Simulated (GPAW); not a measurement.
# KF (Carobbiite): optical spectrum from first principles

Aim: the dielectric function of KF (Carobbiite), and the optical constants that follow from it.

Main program and level: GPAW 26.7.0; DFT, PBE, plane-wave PAW (GPAW data sets), scalar-relativistic, RPA, optical limit.

Most raw output is cut from this account.

## 1. Set-up

The structure is cubic, space group Fm-3m (No. 225). The conventional cell has a = 5.344 Å, b = 5.344 Å, c = 5.344 Å, α = 90.00°, β = 90.00°, γ = 90.00°. Nearest to K lie 6 F at 2.67 Å. Nearest to F lie 6 K at 2.67 Å. Farther neighbours and most contacts between anions are not listed.

As a file:

```
K F
1.0
     0.00000    2.67185    2.67185
     2.67185    0.00000    2.67185
     2.67185    2.67185    0.00000
K F
1 1
Direct
  0.00000 0.00000 0.00000
  0.50000 0.50000 0.50000
```

## 2. Ground state

The self-consistent density comes first; it also tells whether there is a gap, which decides the occupations and the need for a Drude term.

This step: DFT, PBE, plane-wave PAW (GPAW data sets), scalar-relativistic, ground state (GPAW 26.7.0).

File gs.py:

```python
from ase import Atoms
from ase.dft.bandgap import bandgap
from gpaw import GPAW, PW, FermiDirac

atoms = Atoms(['K', 'F'],
              cell=[[0.000000000000, 2.671850000000, 2.671850000000],
                    [2.671850000000, 0.000000000000, 2.671850000000],
                    [2.671850000000, 2.671850000000, 0.000000000000]],
              scaled_positions=[[0.000000000000, 0.000000000000, 0.000000000000],
                                [0.500000000000, 0.500000000000, 0.500000000000]],
              pbc=[True, True, True])
atoms.calc = GPAW(mode=PW(500), xc='PBE', kpts={'size': (7, 7, 7), 'gamma': True},
                  occupations=FermiDirac(0.05), maxiter=150, txt='gs.txt')
print('energy (eV)', atoms.get_potential_energy())
print('Fermi level (eV)', atoms.calc.get_fermi_level())
print('valence electrons', atoms.calc.get_number_of_electrons())
print('gap (eV)', bandgap(atoms.calc, output=None)[0])
print('direct gap (eV)', bandgap(atoms.calc, direct=True, output=None)[0])
atoms.calc.write('gs.gpw')
```

Run with:

```
$ OMP_NUM_THREADS=1 python gs.py
```

The job ended after 3.5 s (1 thread of Arm Neoverse V2, shared host; peak memory 0.13 GiB).

Numbers from this step:

```
energy                 : -8.313 eV
Fermi energy           : 1.446 eV
gap on the k-mesh      : 6.176 eV
direct gap on the mesh : 6.176 eV
electrons              : 16
```

There is a gap, 6.18 eV on this mesh (points off the mesh can give less), so no carriers' term is needed.

## 3. Bands for the response

At the fixed density, many empty bands are solved on the mesh of the response, since the spectrum sums over them.

This step: DFT, PBE, plane-wave PAW (GPAW data sets), scalar-relativistic, bands at fixed density (GPAW 26.7.0).

File nscf.py:

```python
from ase.dft.bandgap import bandgap
from gpaw import GPAW, FermiDirac

calc = GPAW('gs.gpw').fixed_density(kpts={'size': (11, 11, 11), 'gamma': True}, nbands=44, convergence={'bands': 38},
                                    occupations=FermiDirac(0.001), txt='nscf.txt')
print('gap (eV)', bandgap(calc, output=None)[0])
print('direct gap (eV)', bandgap(calc, direct=True, output=None)[0])
print('top band over the Fermi level (eV)', min(calc.get_eigenvalues(kpt=k)[37] for k in range(len(calc.get_ibz_k_points()))) - calc.get_fermi_level())
calc.write('full.gpw', mode='all')
```

Run with:

```
$ OMP_NUM_THREADS=1 python nscf.py
```

Elapsed: 43 s, on 1 thread; peak memory 0.18 GiB.

## 4. Dielectric function, RPA

Transitions between filled and empty bands, summed over the zone, give the optical response, so mesh, band count and broadening shape it.

The induced potential is part of this response.

This step: DFT, PBE, plane-wave PAW (GPAW data sets), scalar-relativistic, RPA, optical limit (GPAW 26.7.0).

File df.py:

```python
from gpaw.response.df import DielectricFunction

df = DielectricFunction('full.gpw', frequencies={'type': 'nonlinear', 'domega0': 0.03, 'omega2': 8},
                        ecut=50,
                        eta=0.15,
                        nbands=38,
                        txt='df.txt')
for direction in ['x']:
    df.get_dielectric_function(xc='RPA', direction=direction, filename=f'df_{direction}.csv')
```

Run with:

```
$ OMP_NUM_THREADS=1 python df.py
```

It took 5.8 s on 1 thread; peak memory 0.21 GiB.

This step gave:

| Property | Result |
| --- | --- |
| electronic dielectric constant ε∞, mean over x, y and z (by symmetry where fewer were run) | 1.911 |
| main peak of Im epsilon, first axis | 10.45 eV |

Some rows of df_x.csv (energy; Re and Im without local fields; Re and Im with them):

```text
0.000000, 2.093019, -0.000000, 1.910858, -0.000000
0.429336, 2.094203, 0.000830, 1.911886, 0.000720
0.878195, 2.098003, 0.001718, 1.915186, 0.001492
1.347938, 2.104890, 0.002696, 1.921173, 0.002345
1.840057, 2.115518, 0.003808, 1.930427, 0.003320
2.356191, 2.130815, 0.005124, 1.943780, 0.004479
2.898142, 2.152151, 0.006755, 1.962468, 0.005929
3.467895, 2.181659, 0.008901, 1.988436, 0.007856
4.067647, 2.222930, 0.011971, 2.024994, 0.010647
4.699832, 2.282810, 0.016975, 2.078532, 0.015266
5.367152, 2.377660, 0.027534, 2.164553, 0.025211
6.072622, 2.571308, 0.085668, 2.344636, 0.081654
6.819608, 2.692250, 0.350493, 2.446817, 0.338221
7.611886, 2.645403, 0.567715, 2.376914, 0.541205
8.453705, 2.776031, 0.910818, 2.471582, 0.817387
9.349861, 2.568585, 1.249338, 2.314649, 1.095463
10.305790, 1.936370, 1.558640, 1.778265, 1.443999
11.327680, 2.111789, 0.942870, 1.836297, 0.856371
12.422601, 1.679333, 0.864692, 1.386656, 0.786622
13.598673, 1.270136, 1.018020, 1.026282, 0.957028
```

The Im ε, E ∥ x has structure finer than the step of the table below, so its rows give means over 0.5 eV, whole bins alone (the curve runs from 0 to 14.0 eV). Peaks (eV: height): 10.45: 1.59, 11.79: 1.26, 13.43: 1.11.

Values under the direct gap are tails of Lorentzian lines. Table of Im ε, E ∥ x by photon energy; means over each step:

```
photon energy (eV)  Im ε, E ∥ x
               0.5       8.4e-4
               1.0      0.00171
               1.5      0.00264
               2.0      0.00367
               2.5      0.00485
               3.0      0.00625
               3.5      0.00800
               4.0       0.0103
               4.5       0.0136
               5.0       0.0189
               5.5       0.0296
               6.0       0.0748
               6.5        0.252
               7.0        0.409
               7.5        0.466
               8.0        0.551
               8.5        0.775
               9.0        0.970
               9.5         1.16
              10.0         1.38
              10.5         1.38
              11.0        0.738
              11.5         1.05
              12.0         1.07
              12.5        0.808
              13.0        0.888
              13.5        0.992
```

The Re ε, E ∥ x by photon energy:

photon energy (eV), Re ε, E ∥ x and a bar from the least value:
```
      0.0       1.91 ##################
      0.5       1.91 ##################
      1.0       1.92 ##################
      1.5       1.92 ##################
      2.0       1.93 ##################
      2.5       1.95 ###################
      3.0       1.97 ###################
      3.5       1.99 ####################
      4.0       2.02 ####################
      4.5       2.06 #####################
      5.0       2.11 ######################
      5.5       2.19 ########################
      6.0       2.32 ###########################
      6.5       2.38 #############################
      7.0       2.39 #############################
      7.5       2.44 ##############################
      8.0       2.31 ###########################
      8.5       2.43 ##############################
      9.0       2.34 ############################
      9.5       2.23 #########################
     10.0       2.00 ####################
     10.5       1.37 #####
     11.0       1.43 #######
     11.5       1.79 ###############
     12.0       1.23 ##
     12.5       1.42 ######
     13.0       1.38 #####
     13.5       1.14
```

Table of refractive index n and extinction k by photon energy:

```
photon energy (eV)     n        k
               0.0  1.38        0
               0.5  1.38   3.0e-4
               1.0  1.38   6.2e-4
               1.5  1.39   9.5e-4
               2.0  1.39  0.00132
               2.5  1.40  0.00173
               3.0  1.40  0.00222
               3.5  1.41  0.00283
               4.0  1.42  0.00361
               4.5  1.44  0.00471
               5.0  1.45  0.00643
               5.5  1.48  0.00974
               6.0  1.52   0.0217
               6.5  1.55   0.0962
               7.0  1.55    0.150
               7.5  1.57    0.153
               8.0  1.53    0.180
               8.5  1.58    0.265
               9.0  1.56    0.324
               9.5  1.54    0.391
              10.0  1.50    0.484
              10.5  1.31    0.590
              11.0  1.23    0.275
              11.5  1.39    0.388
              12.0  1.20    0.455
              12.5  1.23    0.323
              13.0  1.23    0.356
              13.5  1.16    0.462
```

The reflectivity at normal incidence, E ∥ x has structure finer than the step of the table below, so its rows give means over 0.25 eV, whole bins alone (the curve runs from 0 to 14.0 eV). Peaks (eV: height): 10.448: 7.96, 11.787: 5.90, 13.425: 5.00.

Reflectivity at normal incidence, E ∥ x against photon energy; means over each step:

```
photon energy (eV)  reflectivity at normal incidence, E ∥ x (%)
              0.25                                         2.58
              0.50                                         2.58
              0.75                                         2.59
              1.00                                         2.60
              1.25                                         2.61
              1.50                                         2.63
              1.75                                         2.65
              2.00                                         2.67
              2.25                                         2.70
              2.50                                         2.73
              2.75                                         2.77
              3.00                                         2.81
              3.25                                         2.85
              3.50                                         2.90
              3.75                                         2.96
              4.00                                         3.03
              4.25                                         3.11
              4.50                                         3.19
              4.75                                         3.30
              5.00                                         3.42
              5.25                                         3.56
              5.50                                         3.74
              5.75                                         3.98
              6.00                                         4.30
              6.25                                         4.72
              6.50                                         4.75
              6.75                                         4.91
              7.00                                         4.97
              7.25                                         4.70
              7.50                                         5.14
              7.75                                         5.14
              8.00                                         5.02
              8.25                                         5.73
              8.50                                         6.00
              8.75                                         6.00
              9.00                                         6.31
              9.25                                         6.33
              9.50                                         6.69
              9.75                                         6.66
             10.00                                         7.30
             10.25                                         7.11
             10.50                                         7.42
             10.75                                         4.31
             11.00                                         2.67
             11.25                                         3.69
             11.50                                         5.11
             11.75                                         5.74
             12.00                                         4.83
             12.25                                         3.22
             12.50                                         3.13
             12.75                                         3.53
             13.00                                         3.56
             13.25                                         4.13
             13.50                                         4.70
             13.75                                         3.17
```

The Im ε, E ∥ x has structure finer than the step of the table below, so its rows give means over 0.25 eV, whole bins alone (the curve runs from 0 to 14.0 eV). Peaks (eV: height): without local fields 10.448: 1.66, 11.787: 1.35, 13.425: 1.22; with local fields 10.448: 1.59, 11.787: 1.26, 13.425: 1.11.

Values under the direct gap are tails of Lorentzian lines. Im ε, E ∥ x against photon energy; means over each step:

```
photon energy (eV)  without local fields  with local fields
              0.25                4.8e-4             4.2e-4
              0.50                9.7e-4             8.4e-4
              0.75               0.00146            0.00127
              1.00               0.00197            0.00171
              1.25               0.00249            0.00216
              1.50               0.00303            0.00264
              1.75               0.00360            0.00313
              2.00               0.00420            0.00366
              2.25               0.00484            0.00423
              2.50               0.00553            0.00484
              2.75               0.00628            0.00551
              3.00               0.00710            0.00624
              3.25               0.00802            0.00706
              3.50               0.00905            0.00799
              3.75                0.0102            0.00905
              4.00                0.0116             0.0103
              4.25                0.0132             0.0118
              4.50                0.0151             0.0136
              4.75                0.0175             0.0158
              5.00                0.0207             0.0187
              5.25                0.0250             0.0228
              5.50                0.0315             0.0290
              5.75                0.0431             0.0402
              6.00                0.0720             0.0683
              6.25                 0.155              0.150
              6.50                 0.284              0.276
              6.75                 0.314              0.304
              7.00                 0.458              0.443
              7.25                 0.420              0.405
              7.50                 0.497              0.474
              7.75                 0.570              0.541
              8.00                 0.585              0.552
              8.25                 0.664              0.605
              8.50                 0.907              0.814
              8.75                 0.948              0.838
              9.00                  1.12              0.996
              9.25                  1.18               1.04
              9.50                  1.34               1.19
              9.75                  1.38               1.23
             10.00                  1.57               1.42
             10.25                  1.55               1.44
             10.50                  1.52               1.48
             10.75                  1.00              0.990
             11.00                 0.726              0.691
             11.25                 0.841              0.769
             11.50                  1.17               1.07
             11.75                  1.32               1.23
             12.00                  1.13               1.08
             12.25                 0.883              0.828
             12.50                 0.885              0.799
             12.75                 0.970              0.865
             13.00                 0.983              0.879
             13.25                  1.10              0.971
             13.50                  1.13               1.04
             13.75                 0.857              0.793
```

At chosen wavelengths:

```
wavelength (nm)     n      k  R (%)     1/α
            800  1.39  0.001    2.6   65 µm
            633  1.39  0.001    2.7   39 µm
            532  1.39  0.002    2.7   27 µm
            450  1.40  0.002    2.8   18 µm
            405  1.40  0.002    2.8   14 µm
            248  1.45  0.006    3.4  3.1 µm
            193  1.56  0.087    4.9  177 nm
```

Below the direct gap, k and the depth come from the tails of the Lorentzian lines, not from transitions.

Rows near the edge hang on the gap, which this functional as a rule makes too small, and phonon-assisted absorption is left out.

## 5. Summary of results

```
electronic dielectric constant ε∞, mean over x, y and z (by symmetry where fewer were run) (RPA) : 1.91
main peak of Im epsilon, first axis                                                              : 10.4 eV
```

What this shows: At this level (PBE, RPA) KF has ε∞ = 1.91 and n = 1.38 at 1550 nm, and Im ε peaks at 10.4 eV. On the mesh the gap is 6.18 eV and the least direct gap 6.18 eV. Local fields change the static value along x from 2.09 to 1.91 (-9 %). Distinct maxima of Im ε, read by a parabola through the highest points, lie at 7.90 eV (0.61), 10.45 eV (1.6), 11.80 eV (1.3) and 13.42 eV (1.1). Excitons and phonon-assisted transitions are missing; PBE gaps are as a rule too small, which pulls the onset down and ε∞ up. The sum runs over mesh points, so small or evenly spaced maxima can still be ripples of the mesh. In this version of GPAW the matrix elements of the optical limit are incomplete, which can lower ε − 1 by up to a tenth where first-row anions or d states rule, and shift it by more in d metals.

[Machine, clock and banner lines and Python warnings are left out of the logs.]

[Logs are printed without paths, hosts, clocks, repeated set-up lines and the standing remarks that a program may print on its own settings, such as how far it seeks lower states.]

[Hosts, paths, dates, database ids (printed as entryN), source tags and the programs' standing remarks are cut or masked in the printed files.]
